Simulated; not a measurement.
## One crystal, many levels of theory: As2S3 (layers cut from the bulk crystal)

Aim: the gap of As2S3 (layers cut from the bulk crystal) at several levels of theory on one structure, with the time that each takes.

Main program and level: unnamed code; density functionals, hybrids and G0W0, plane waves, PAW.

This is a report of a sequence of runs, with most program output left out.

## (1) Set-up

The cell holds 10 atoms: 6 S and 4 As. Cell: a = 11.400 Å, b = 4.238 Å, c = 28.500 Å, α = 90.0°, β = 90.0°, γ = 90.0°. It derives from As2S3. Vacuum lies along c.

The structure was relaxed with PBE-D3(BJ). The runs that relaxed it are not among those shown. The Coulomb interaction is cut off across the vacuum.

The logs state that the PAW files were generated under PBE.

## (2) PBE on the 2×4×1 mesh

Levels along a band path and on the mesh show where this functional puts the band edges.

This step: DFT, PBE, plane waves, PAW; PAW set soft_1.

Contents of input.yaml:

```yaml
crystal:
  lattice:
    - [11.3996510795, -0.0691306813, 0.0]
    - [0.0245400751, 4.2379591174, 0.0]
    - [0.0, 0.0, 28.5]
  atoms:
    - { symbol: S, position: [0.841108128, 0.4887021618, 0.4532245539] }
    - { symbol: S, position: [0.4079922108, 0.4887692093, 0.4531741895] }
    - { symbol: As, position: [0.9832958813, 0.1356161362, 0.4763488032] }
    - { symbol: As, position: [0.2657356558, 0.1356790648, 0.4763137362] }
    - { symbol: S, position: [0.624558124, 0.9506034279, 0.4891016343] }
    - { symbol: S, position: [0.124558124, 0.4506034279, 0.5108983657] }
    - { symbol: As, position: [0.7657356558, 0.6356790648, 0.5236862638] }
    - { symbol: As, position: [0.4832958813, 0.6356161362, 0.5236511968] }
    - { symbol: S, position: [0.9079922108, 0.9887692093, 0.5468258105] }
    - { symbol: S, position: [0.341108128, 0.9887021618, 0.5467754461] }
  periodic: [true, true, false]
kpoints:
  mp_grid: { grid: [2, 4, 1] }
  band_path:
    path: [[0, 0, 0], [0.5, 0, 0], [0.5, 0.5, 0], [0, 0.5, 0], [0, 0, 0]]
    npoints: 10
hamiltonian:
  xc: pbe
  pseudopotentials: { kind: paw, paw: { folder: soft_1 } }
scf:
  occupations: { method: fermi_dirac, width: 0.02 }
  n_extra_bands: 7
output:
  eigenvalues: true
  write_density: true
  write_potential: true
  elf: true
  volumetric_format: npy
```

On the command line:

```console
> dft run input.yaml --threads 8 --pin off --max-ram 17510MiB --backend cpu --events-out ev --progress --plain --runs-dir out
```

Run time: 24 s. Hardware: 8 threads of AMD EPYC 7B13 (Zen 3), shared host; peak memory 4.4 GiB.

This step gave:

- filled bands: 48
- gap: 2.034 eV
- valence top at: k = (0.000, 0.250, 0.000)
- conduction bottom at: Γ
- least direct gap: 2.272 eV
- cell height: 28.50 Å
- thickness between outer atoms: 2.669 Å
- ionisation potential (top face): 5.811 eV
- electron affinity (top face): 3.777 eV

Over mesh and path the gap is 2.034 eV, from k = (0.000, 0.250, 0.000) to k = Γ. The least direct gap found is 2.272 eV, at k = Γ. The program's warnings for this run: xc potential rough in thin density.

## (3) PBE+SOC on the 2×4×1 mesh

This run has two-component orbitals with spin-orbit coupling.

This step: DFT, PBE with spin-orbit coupling, plane waves, PAW; PAW set soft_1.

Edit input.yaml of step 2 so:

```diff
@@ -20,15 +20,19 @@
   band_path:
-    path: [[0, 0, 0], [0.5, 0, 0], [0.5, 0.5, 0], [0, 0.5, 0], [0, 0, 0]]
-    npoints: 10
+    path:
+      - [0.0, 0.0, 0.0]
+      - [0.5, 0.0, 0.0]
+      - [0.5, 0.5, 0.0]
+      - [0.0, 0.5, 0.0]
+      - [0.0, 0.25, 0.0]
+    npoints: 1
 hamiltonian:
   xc: pbe
-  pseudopotentials: { kind: paw, paw: { folder: soft_1 } }
+  pseudopotentials: { kind: paw_fr, paw: { folder: soft_1 } }
 scf:
-  occupations: { method: fermi_dirac, width: 0.02 }
-  n_extra_bands: 7
+  occupations: { method: fixed }
+  n_extra_bands: 14
+magnetization:
+  noncollinear: true
+  spin_orbit: true
 output:
   eigenvalues: true
-  write_density: true
-  write_potential: true
-  elf: true
-  volumetric_format: npy
```

It took 73 s on 8 threads; peak memory 12 GiB.

Numbers from this step:

```
gap                             : 2.030 eV
valence top at                  : k = (0.000, 0.250, 0.000)
conduction bottom at            : Γ
least direct gap                : 2.266 eV
cell height                     : 28.50 Å
thickness between outer atoms   : 2.669 Å
ionisation potential (top face) : 5.810 eV
electron affinity (top face)    : 3.780 eV
```

Over mesh and listed points the gap is 2.030 eV, from k = (0.000, 0.250, 0.000) to k = Γ. The least direct gap found is 2.266 eV, at k = Γ. PBE+SOC against PBE: 2.030 − 2.034 = −0.004 eV, with the same mesh, set of files (read in its fully relativistic form for the spin-orbit run) and cutoff, and both edges at the same k points. The spin-orbit run sees mesh and listed points alone, so its gap is an upper bound: the coupling can move an edge off these points, the more so as this crystal has no centre of inversion, and the change over the zone, its sign included where it is small, is not known.

## (4) HSE06 on the 2×4×1 mesh

HSE06 mixes in a quarter of exact exchange at short range.

This step: DFT, HSE06, plane waves, PAW; PAW set soft_1.

Edit input.yaml of step 3 so:

```diff
@@ -28,11 +28,12 @@
 hamiltonian:
-  xc: pbe
-  pseudopotentials: { kind: paw_fr, paw: { folder: soft_1 } }
+  xc: hse06
+  pseudopotentials: { kind: paw, paw: { folder: soft_1 } }
 scf:
   occupations: { method: fixed }
-  n_extra_bands: 14
-magnetization:
-  noncollinear: true
-  spin_orbit: true
+  n_extra_bands: 7
 output:
   eigenvalues: true
+  write_density: true
+  write_potential: true
+  elf: true
+  volumetric_format: npy
```

Run time: 3.7 min. Hardware: 8 threads; peak memory 3.8 GiB.

This step gave:

| Property | Result |
| --- | --- |
| gap | 2.943 eV |
| valence top at | k = (0.000, 0.250, 0.000) |
| conduction bottom at | Γ |
| least direct gap | 3.200 eV |
| ionisation potential (top face) | 6.412 eV |
| electron affinity (top face) | 3.469 eV |
| exact-exchange fraction | 0.25 |

Over mesh and listed points the gap is 2.943 eV, from k = (0.000, 0.250, 0.000) to k = Γ. The least direct gap found is 3.200 eV, at k = Γ. HSE06 against PBE: 2.943 − 2.034 = +0.909 eV, with the same mesh, files and cutoff, and both edges at the same k points. The program's warnings for this run: xc potential rough in thin density.

## (5) G0W0@PBE, 2×4×1 mesh, 1105 empty bands, screening to 50 eV, PAW set soft_1 files

G0W0 replaces the xc potential by a self-energy built once from the orbitals of the start. Levels are corrected in the window of bands that the input names, at points of the mesh.

This step: G0W0 on PBE, plane waves, PAW; PAW set soft_1.

Edit input.yaml of step 4 so:

```diff
@@ -19,12 +19,4 @@
   mp_grid: { grid: [2, 4, 1] }
-  band_path:
-    path:
-      - [0.0, 0.0, 0.0]
-      - [0.5, 0.0, 0.0]
-      - [0.5, 0.5, 0.0]
-      - [0.0, 0.5, 0.0]
-      - [0.0, 0.25, 0.0]
-    npoints: 1
 hamiltonian:
-  xc: hse06
+  xc: pbe
   pseudopotentials: { kind: paw, paw: { folder: soft_1 } }
@@ -32,8 +24,8 @@
   occupations: { method: fixed }
-  n_extra_bands: 7
-output:
-  eigenvalues: true
-  write_density: true
-  write_potential: true
-  elf: true
-  volumetric_format: npy
+  convergence: { dr2_threshold: 1.0e-10 }
+gw:
+  n_empty_bands: 1105
+  ecut_chi: 50.0
+  qp_bands: [v3, c3]
+  qp_kpoints: band_edges
+  screening: { model: contour_deformation }
```

Elapsed: 17 min, on 8 threads; peak memory 12 GiB; 2.1 h of CPU time.

Numbers from this step:

```
bands summed                                    : 1153
plane waves in the screening matrix             : 1117
G0W0 gap over the corrected points              : 3.424 eV
k of the valence top                            : 0, 0.25, 0
k of the conduction bottom                      : 0, 0, 0
starting gap on the mesh                        : 2.034 eV
Z at the valence top                            : 0.7346
Z at the conduction bottom                      : 0.7675
least direct G0W0 gap over the corrected points : 3.733 eV
```

Over all 6 irreducible mesh points the G0W0 gap is 3.424 eV, from k = (0.000, 0.250, 0.000) to k = Γ. The PBE gap of this run on the mesh is 2.034 eV. The two states that bound the G0W0 gap lie that far apart at the start, so the correction of the gap is 3.424 − 2.034 = +1.390 eV. The program's warnings for this run: eigensolver not converged.

## (6) Gap and time by level

Each gap is the least one over the points named; times are wall times on shared hosts, not benchmarks. A G0W0 time includes the run's own self-consistent start. Runs with listed points see these and the mesh alone, so an edge that moves elsewhere is missed. Rows marked * are further runs, not shown as steps, whose inputs differ from the G0W0 step on the same start in the columns given; solver thresholds can differ too.

| level | mesh | files, cutoff | bands summed, screening | points | gap (eV) | valence top | conduction bottom | least direct gap (eV) | time |
| --- | --- | --- | --- | --- | --- | --- | --- | --- | --- |
| PBE | 2×4×1 | soft_1 PAW, 420 eV | - | mesh and path | 2.034 | (0.000, 0.250, 0.000) | Γ | 2.272 | 24 s |
| PBE+SOC | 2×4×1 | soft_1 PAW, 420 eV | - | mesh and listed points | 2.030 | (0.000, 0.250, 0.000) | Γ | 2.266 | 73 s |
| HSE06 | 2×4×1 | soft_1 PAW, 420 eV | - | mesh and listed points | 2.943 | (0.000, 0.250, 0.000) | Γ | 3.200 | 3.7 min |
| G0W0@PBE* | 2×4×1 | soft_1 PAW, 420 eV | 511, 28 eV | all 6 irreducible mesh points | 3.355 | (0.000, 0.250, 0.000) | Γ | 3.672 | 5.3 min |
| G0W0@PBE | 2×4×1 | soft_1 PAW, 420 eV | 1153, 50 eV | all 6 irreducible mesh points | 3.424 | (0.000, 0.250, 0.000) | Γ | 3.733 | 17 min |

## (7) What came out

```yaml
pbe_over_mesh_and_path: 2.034 eV
pbe_soc_over_mesh_and_listed_points: 2.030 eV
hse06_over_mesh_and_listed_points: 2.943 eV
g0w0_pbe_1153_bands_2x4x1_over_all_6_irreducible_mesh_points: 3.424 eV
known_limits: finite bands, screening cutoff and k mesh; no spin-orbit coupling in G0W0; screening cutoff under 40 eV in some runs
```

In words: The rows run from 2.030 eV (PBE+SOC) to 3.424 eV (G0W0@PBE (1153 bands, 2×4×1)). They differ in bands and screening cutoff of G0W0 and the points over which the gap was sought as well as in level, so only pairs that share these are like for like. PBE+SOC against PBE: 2.030 − 2.034 = −0.004 eV, with the same mesh, set of files (read in its fully relativistic form for the spin-orbit run) and cutoff, and both edges at the same k points. The spin-orbit run sees mesh and listed points alone, so its gap is an upper bound: the coupling can move an edge off these points, the more so as this crystal has no centre of inversion, and the change over the zone, its sign included where it is small, is not known. HSE06 against PBE: 2.943 − 2.034 = +0.909 eV, with the same mesh, files and cutoff, and both edges at the same k points. G0W0@PBE (1153 bands, 2×4×1) moves the gap of its own start on the mesh by 3.424 − 2.034 = +1.390 eV, between the same two levels. Both edges that PBE shows over mesh and path lie at k points where levels were corrected. Levels at other points were not corrected, so a lower G0W0 gap elsewhere in the zone is not ruled out. What spin-orbit coupling does to the G0W0 levels was not computed, so no sum with the G0W0 gap is formed. For G0W0@PBE: from 511 bands and 28 eV to 1153 bands and 50 eV the gap moves by 3.424 − 3.355 = +0.069 eV; bands and screening cutoff rise together, so their parts are not told apart. Two runs can't test a law of convergence, so the limit is not known. For G0W0@PBE (1153 bands, 2×4×1): the program's warnings for this run: eigensolver not converged. The G0W0 runs are scalar-relativistic. No pair of G0W0 runs that differ in the mesh alone is shown (2×4×1 is a supercell whose nearest images lie 17 Å apart), so the error from the mesh is not known here. G0W0 is shown with one set of atomic data (soft_1 PAW), so the error from the files is not known here. A screening cutoff under 40 eV is crude: G0W0@PBE with 511 bands at 28 eV.

[Paths, hosts, dates, memory and timing lines, banners, echoed tables and standing remarks are left out of the program output.]

[Logs are printed without paths, hosts, clocks, repeated set-up lines and the standing remarks that a program may print on its own settings, such as how far it seeks lower states.]

[Runs of the session that timed out or met a known fault of the program may be left out.]

[Cells called generated may have been cut or substituted from an entry of the Crystallography Open Database or the Materials Project.]

[Hosts, paths, dates, database ids (printed as entryN), source tags and the programs' standing remarks are cut or masked in the printed files.]
